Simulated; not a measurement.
# Li2MnBr4: which magnetic order is lowest, part 2 of 2

Does Li2MnBr4 prefer parallel or opposed moments?

Plane-wave spin-polarised DFT; first run at PBE with U = 4 eV on Mn d; each input names its own settings.

So far, largest site moment (μB): step 2 (order 1, typed as ferro +) 4.53; step 3 (order 2, typed as antiferro q=(0,0,1/2) +−) 4.51; step 4 (run 3 (antiferro q=(0,1/2,1/2) +−)) 4.51.

In doubt: couplings from runs with rigid moments are approximate, which bears on exchange couplings and what follows from them.

## Step 5: Order 4, typed as antiferro q=(0,1/2,0) +−

Level of this step: PBE with U = 4 eV on Mn d; plane-wave spin-polarised DFT, collinear, default PAW files, self-consistent single point.

A self-consistent run from these starting moments shows which magnetic state they lead to.

To compare like with like, the orbital state of the lowest run so far is carried over.

The cell is doubled to 14 atoms to hold this order.

This run holds the same structure in another cell (c 5.534 → 6.730 Å, α 65.7 → 131.4°, β 114.3 → 71.2°).

input.yaml

```yaml
crystal:
  lattice:
    - [-2.767214, 5.473449, 2.769659]
    - [5.534428, -10.946898, 5.539318]
    - [2.767214, 5.473449, -2.769659]
  atoms:
    - { symbol: Li, position: [0.757182, 0.252801, 0.25158] }
    - { symbol: Li, position: [0.757182, 0.752801, 0.25158] }
    - { symbol: Li, position: [0.254022, 0.252801, 0.74842] }
    - { symbol: Li, position: [0.254022, 0.752801, 0.74842] }
    - { symbol: Mn, position: [0.492197, 0.4960985, 0.5], spin: 4.5 }
    - { symbol: Mn, position: [0.492197, 0.9960985, 0.5], spin: -4.5 }
    - { symbol: Br, position: [0.266911, 0.0022905, 0.26233] }
    - { symbol: Br, position: [0.266911, 0.5022905, 0.26233] }
    - { symbol: Br, position: [0.742251, 0.0022905, 0.73767] }
    - { symbol: Br, position: [0.742251, 0.5022905, 0.73767] }
    - { symbol: Br, position: [0.002878, 0.251439, 0.5] }
    - { symbol: Br, position: [0.002878, 0.751439, 0.5] }
    - { symbol: Br, position: [0.501307, 0.2506535, 0.0] }
    - { symbol: Br, position: [0.501307, 0.7506535, 0.0] }
magnetization:
  spin_polarized: true
kpoints:
  mp_grid: { grid: [8, 4, 8] }
hamiltonian:
  xc: pbe
  hubbard:
    occupation_matrices:
      a2_more:
        matrix:
          - [0.9952, 0.0, 0.0, -0.0004, 0.0]
          - [0.0, 0.998, 0.0, 0.0, 0.0]
          - [0.0, 0.0, 0.998, 0.0, 0.0]
          - [-0.0004, 0.0, 0.0, 0.9941, 0.0]
          - [0.0, 0.0, 0.0, 0.0, 0.998]
      a2_less:
        matrix:
          - [0.0858, 0.0, 0.0, 0.0137, 0.0]
          - [0.0, 0.0228, 0.0, 0.0, 0.0]
          - [0.0, 0.0, 0.0234, 0.0, 0.0]
          - [0.0137, 0.0, 0.0, 0.1123, 0.0]
          - [0.0, 0.0, 0.0, 0.0, 0.0232]
    sites:
      - { site: 4, l: d, u_eff: 4.0, starting_ns: [{ spin: up, occupation_matrix: a2_more }, { spin: down, occupation_matrix: a2_less }] }
      - { site: 5, l: d, u_eff: 4.0, starting_ns: [{ spin: up, occupation_matrix: a2_less }, { spin: down, occupation_matrix: a2_more }] }
    projectors: ortho-atomic
scf:
  occupations: { method: fermi_dirac, width: 0.1 }
  lower_state_search: "off"
checkpoint:
  write: ground.run
  compress: false
  write_wavefunctions: false
  write_every: 100000
```

The run is started by

```
dft run input.yaml --threads 4 --pin off --max-ram 8192MiB --backend cpu --events-out ev --progress --plain --runs-dir out
```

Numbers of over 12 decimals in the logs are rounded to 6 here.

The program printed:

```text
[...]
Crystal: 14 atoms, lattice volume = 335.599 Å³
Basis set: ecut = 420 eV, 6569 PW (Γ)
Bands: 68, of which v1, the nominal top of the filled ones, is band 49 counted from 1 (48 counted from 0)
Symmetry: 2 space group operations
[...]
k-points: 78 of 256 (time reversal used)
[...]
Starting moments: Σ|m| = 9 μB on 2 of 14 sites
[...]
Free energy (F): -30897.263659 eV
[...]
Internal energy: -30897.263659 eV  (E = F + TS)
E sigma→0 (E₀):  -30897.263659 eV
Entropy (-TS):   -0.000000 eV (-0.000 meV/atom)
Fermi energy:    4.843447 eV
[...]
--- Specified on-site occupations, and those of the state reported ---
  electrons in the specified blocks: 10.5016 specified, 10.5214 found
[...]
Occupation matrices written to <dir>
[key lines of the parts left out:]
SCF converged after 11 iterations
Magnetization: 0.0000 μB (49.0000 up, 49.0000 down)
```

Run time: 57 s. Hardware: 4 threads of Intel Xeon Platinum 8559C (Emerald Rapids), shared host; peak memory 2.7 GiB.

The run ends antiferromagnetic, with moments up to 4.50 μB, 2.76 meV an atom below the first run in free energy.

## Step 6: Run 5 (antiferro q=(0,0,1/2) +−)

The same order again, its shells started from the orbital state of the lowest run.

input.yaml

```yaml
crystal:
  lattice:
    - [-2.767214, 5.473449, 2.769659]
    - [2.767214, -5.473449, 2.769659]
    - [5.534428, 10.946898, -5.539318]
  atoms:
    - { symbol: Li, position: [0.757182, 0.505602, 0.12579] }
    - { symbol: Li, position: [0.757182, 0.505602, 0.62579] }
    - { symbol: Li, position: [0.254022, 0.505602, 0.37421] }
    - { symbol: Li, position: [0.254022, 0.505602, 0.87421] }
    - { symbol: Mn, position: [0.492197, 0.992197, 0.25], spin: 4.5 }
    - { symbol: Mn, position: [0.492197, 0.992197, 0.75], spin: -4.5 }
    - { symbol: Br, position: [0.266911, 0.004581, 0.131165] }
    - { symbol: Br, position: [0.266911, 0.004581, 0.631165] }
    - { symbol: Br, position: [0.742251, 0.004581, 0.368835] }
    - { symbol: Br, position: [0.742251, 0.004581, 0.868835] }
    - { symbol: Br, position: [0.002878, 0.502878, 0.25] }
    - { symbol: Br, position: [0.002878, 0.502878, 0.75] }
    - { symbol: Br, position: [0.501307, 0.501307, 0.0] }
    - { symbol: Br, position: [0.501307, 0.501307, 0.5] }
magnetization:
  spin_polarized: true
kpoints:
  mp_grid: { grid: [8, 8, 4] }
hamiltonian:
  xc: pbe
  hubbard:
    occupation_matrices:
      a2_more:
        matrix:
          - [0.9947, 0.0, 0.0, -0.0006, 0.0]
          - [0.0, 0.998, 0.0, 0.0, 0.0]
          - [0.0, 0.0, 0.998, 0.0, 0.0]
          - [-0.0006, 0.0, 0.0, 0.994, 0.0]
          - [0.0, 0.0, 0.0, 0.0, 0.998]
      a2_less:
        matrix:
          - [0.0942, 0.0, 0.0, 0.0146, 0.0]
          - [0.0, 0.0229, 0.0, 0.0, 0.0]
          - [0.0, 0.0, 0.0234, 0.0, 0.0]
          - [0.0146, 0.0, 0.0, 0.1114, 0.0]
          - [0.0, 0.0, 0.0, 0.0, 0.0231]
    sites:
      - { site: 4, l: d, u_eff: 4.0, starting_ns: [{ spin: up, occupation_matrix: a2_more }, { spin: down, occupation_matrix: a2_less }] }
      - { site: 5, l: d, u_eff: 4.0, starting_ns: [{ spin: up, occupation_matrix: a2_less }, { spin: down, occupation_matrix: a2_more }] }
    projectors: ortho-atomic
scf:
  occupations: { method: fermi_dirac, width: 0.1 }
  lower_state_search: "off"
checkpoint:
  write: ground.run
  compress: false
  write_wavefunctions: false
  write_every: 100000
```

The program printed:

```text
[...]
Crystal: 14 atoms, lattice volume = 335.599 Å³
Basis set: ecut = 420 eV, 6585 PW (Γ)
Bands: 68, of which v1, the nominal top of the filled ones, is band 49 counted from 1 (48 counted from 0)
Symmetry: 2 space group operations
[...]
k-points: 78 of 256 (time reversal used)
[...]
Starting moments: Σ|m| = 9 μB on 2 of 14 sites
[...]
Free energy (F): -30897.246385 eV
[...]
Internal energy: -30897.246385 eV  (E = F + TS)
E sigma→0 (E₀):  -30897.246385 eV
Entropy (-TS):   -0.000000 eV (-0.000 meV/atom)
Fermi energy:    4.899695 eV
[...]
--- Specified on-site occupations, and those of the state reported ---
  electrons in the specified blocks: 10.5154 specified, 10.5075 found
[...]
Occupation matrices written to <dir>
[key lines of the parts left out:]
SCF converged after 11 iterations
Magnetization: 0.0000 μB (49.0000 up, 49.0000 down)
```

Run time: 57 s. Hardware: 4 threads; peak memory 2.7 GiB.

The run ends antiferromagnetic, with moments up to 4.51 μB, 1.53 meV an atom below the first run in free energy.

It ends on the same state as the earlier run of this order.

## Step 7: Run 6 (antiferro q=(0,1/2,1/2) +−)

An open shell under U can end in several orbital states, so this order is run again from the occupation matrices of the lowest run so far.

input.yaml, the sections that differ from step 6:

```yaml
crystal:
  lattice:
    - [-2.767214, 5.473449, 2.769659]
    - [5.534428, -10.946898, 5.539318]
    - [5.534428, 0.0, 0.0]
  atoms:
    - { symbol: Li, position: [0.757182, 0.127011, 0.25158] }
    - { symbol: Li, position: [0.757182, 0.627011, 0.25158] }
    - { symbol: Li, position: [0.254022, 0.878591, 0.74842] }
    - { symbol: Li, position: [0.254022, 0.378591, 0.74842] }
    - { symbol: Mn, position: [0.492197, 0.2460985, 0.5], spin: 4.5 }
    - { symbol: Mn, position: [0.492197, 0.7460985, 0.5], spin: -4.5 }
    - { symbol: Br, position: [0.266911, 0.8711255, 0.26233] }
    - { symbol: Br, position: [0.266911, 0.3711255, 0.26233] }
    - { symbol: Br, position: [0.742251, 0.6334555, 0.73767] }
    - { symbol: Br, position: [0.742251, 0.1334555, 0.73767] }
    - { symbol: Br, position: [0.002878, 0.001439, 0.5] }
    - { symbol: Br, position: [0.002878, 0.501439, 0.5] }
    - { symbol: Br, position: [0.501307, 0.2506535, 0.0] }
    - { symbol: Br, position: [0.501307, 0.7506535, 0.0] }
kpoints:
  mp_grid: { grid: [8, 4, 8] }
# magnetization, hamiltonian, scf, checkpoint: as in step 6
```

The program printed:

```text
[...]
Crystal: 14 atoms, lattice volume = 335.599 Å³
Basis set: ecut = 420 eV, 6585 PW (Γ)
Bands: 68, of which v1, the nominal top of the filled ones, is band 49 counted from 1 (48 counted from 0)
Symmetry: 2 space group operations
[...]
k-points: 78 of 256 (time reversal used)
[...]
Starting moments: Σ|m| = 9 μB on 2 of 14 sites
[...]
Free energy (F): -30897.246287 eV
[...]
Internal energy: -30897.246287 eV  (E = F + TS)
E sigma→0 (E₀):  -30897.246287 eV
Entropy (-TS):   -0.000000 eV (-0.000 meV/atom)
Fermi energy:    4.904799 eV
[...]
--- Specified on-site occupations, and those of the state reported ---
  electrons in the specified blocks: 10.5154 specified, 10.5073 found
[...]
Occupation matrices written to <dir>
[key lines of the parts left out:]
SCF converged after 11 iterations
Magnetization: 0.0000 μB (49.0000 up, 49.0000 down)
```

Wall time 63 s (4 threads); peak memory 2.7 GiB; 4 min of CPU time.

The run ends antiferromagnetic, with moments up to 4.51 μB, 1.52 meV an atom below the first run in free energy.

It ends on the same state as the earlier run of this order.

## Step 8: Run 7 (ferro +)

The same order again, its shells started from the orbital state of the lowest run.

input.yaml

```yaml
crystal:
  lattice:
    - [-2.767214, 5.473449, 2.769659]
    - [2.767214, -5.473449, 2.769659]
    - [2.767214, 5.473449, -2.769659]
  atoms:
    - { symbol: Li, position: [0.757182, 0.505602, 0.25158] }
    - { symbol: Li, position: [0.254022, 0.505602, 0.74842] }
    - { symbol: Mn, position: [0.492197, 0.992197, 0.5], spin: 4.5 }
    - { symbol: Br, position: [0.266911, 0.004581, 0.26233] }
    - { symbol: Br, position: [0.742251, 0.004581, 0.73767] }
    - { symbol: Br, position: [0.002878, 0.502878, 0.5] }
    - { symbol: Br, position: [0.501307, 0.501307, 0.0] }
magnetization:
  spin_polarized: true
kpoints:
  mp_grid: { grid: [8, 8, 8] }
hamiltonian:
  xc: pbe
  hubbard:
    occupation_matrices:
      a2_more:
        matrix:
          - [0.9947, 0.0, 0.0, -0.0006, 0.0]
          - [0.0, 0.998, 0.0, 0.0, 0.0]
          - [0.0, 0.0, 0.998, 0.0, 0.0]
          - [-0.0006, 0.0, 0.0, 0.994, 0.0]
          - [0.0, 0.0, 0.0, 0.0, 0.998]
      a2_less:
        matrix:
          - [0.0942, 0.0, 0.0, 0.0146, 0.0]
          - [0.0, 0.0229, 0.0, 0.0, 0.0]
          - [0.0, 0.0, 0.0234, 0.0, 0.0]
          - [0.0146, 0.0, 0.0, 0.1114, 0.0]
          - [0.0, 0.0, 0.0, 0.0, 0.0231]
    sites:
      - { site: 2, l: d, u_eff: 4.0, starting_ns: [{ spin: up, occupation_matrix: a2_more }, { spin: down, occupation_matrix: a2_less }] }
    projectors: ortho-atomic
scf:
  occupations: { method: fermi_dirac, width: 0.1 }
  lower_state_search: "off"
checkpoint:
  write: ground.run
  compress: false
  write_wavefunctions: false
  write_every: 100000
```

The program printed:

```text
[...]
Crystal: 7 atoms, lattice volume = 167.799 Å³
Basis set: ecut = 420 eV, 3291 PW (Γ)
Bands: 34, of which v1, the nominal top of the filled ones, is band 25 counted from 1 (24 counted from 0)
Symmetry: 4 space group operations
[...]
k-points: 95 of 512 (time reversal used)
[...]
Starting moments: Σ|m| = 4.5 μB on 1 of 7 sites
[...]
Free energy (F): -15448.612485 eV
[...]
Internal energy: -15448.612485 eV  (E = F + TS)
E sigma→0 (E₀):  -15448.612485 eV
Entropy (-TS):   -0.000000 eV (-0.000 meV/atom)
Fermi energy:    4.920317 eV
[...]
--- Specified on-site occupations, and those of the state reported ---
  electrons in the specified blocks: 5.2577 specified, 5.2458 found
[...]
Occupation matrices written to <dir>
[key lines of the parts left out:]
SCF converged after 11 iterations
Magnetization: 5.0000 μB (27.0000 up, 22.0000 down)
```

It took 30 s on 4 threads; peak memory 1.2 GiB; 1.8 min of CPU time.

The run ends ferromagnetic, with moments up to 4.53 μB.

It ends on the same state as the earlier run of this order.

## Step 9: Energies of the orders

Lowest of the starts tried; no proof of the ground state. Ranking, by row:

```tsv
typed order	final state	order kept	energy over the lowest (meV an atom)	energy (meV a magnetic atom)	largest moment (μB)	net moment (μB a cell)	atoms
antiferro q=(0,1/2,0) +-	antiferromagnetic	yes	0	0	4.497	0	14
antiferro q=(0,0,1/2) +-	antiferromagnetic	yes	1.234	8.637	4.51	0	14
antiferro q=(0,1/2,1/2) +-	antiferromagnetic	yes	1.241	8.686	4.511	0	14
ferro +	ferromagnetic	yes	2.763	19.34	4.526	5	7
```

## Step 10: Against a Heisenberg model

Couplings from a run on the lowest state (rigid moments), the nearest shells, then any above a tenth of the largest J:

```tsv
pair	distance (Å)	mean J (meV)	range within the shell (meV)
Mn–Mn	5.53	-2.57	0.021
Mn–Mn	6.73	-0.0160	0
Mn–Mn	7.83	-0.115	0
Mn–Mn	10.32	-3.6e-4	0
```

With E = −Σ J e·e over ordered pairs, summed pair by pair out to 10.95 Å, the orders cost (meV a magnetic atom):

```tsv
typed order	self-consistent	from the couplings
antiferro q=(0,1/2,0) +-	0.0	0.0
antiferro q=(0,0,1/2) +-	8.6	9.3
antiferro q=(0,1/2,1/2) +-	8.7	9.4
ferro +	19.3	20.7
```

## Step 11: Results

```json
{
  "lowest state found": "antiferromagnetic (typed antiferro q=(0,1/2,0) +−)",
  "largest site moment in that state": "4.50 μB",
  "net moment a cell in that state": "0 μB",
  "next state": "antiferromagnetic, 8.64 meV a magnetic atom higher"
}
```

**Reading.** Of the runs that finished, the antiferromagnetic state from the start «antiferro q=(0,1/2,0) +−» lies lowest, with moments up to 4.50 μB, 8.6 meV a magnetic atom below the next, another antiferromagnetic state. The moments on Mn change by no more than 1 % between the orders, so they keep their size. A coupling run on the lowest state with moments reads a negative rotation (-0.041 meV a cell at q = (-0.50, 0.00, -0.50) of its cell, a point of a coarse mesh), so another order, collinear or not, may lie lower; for orders in the ranking the self-consistent energies outweigh this reading. The couplings rank the orders as the self-consistent runs do; the largest miss is 1.32 meV, on an order at 19.3 meV.

What this leaves open: Only 4 distinct end states were reached, which is no proof of the ground state: further patterns and wavevectors are not in the ranking. The cell is a computed entry of a database, at its computed volume; whether it is the phase that this substance takes at low temperature was not checked, so the results belong to this structure alone. The program's own search for lower states was off in the run that this rests on.

[Logs and program files are shortened in this print: banners, set-up blocks, solver, clock and traceback lines can be left out without a mark of their own.]

[Logs are printed without paths, hosts, clocks, repeated set-up lines and the standing remarks that a program may print on its own settings, such as how far it seeks lower states.]

[Hosts, paths, dates, database ids (printed as entryN), source tags and the programs' standing remarks are cut or masked in the printed files.]

[Where a cell is said to come from a database of computed structures, the database is the Materials Project.]
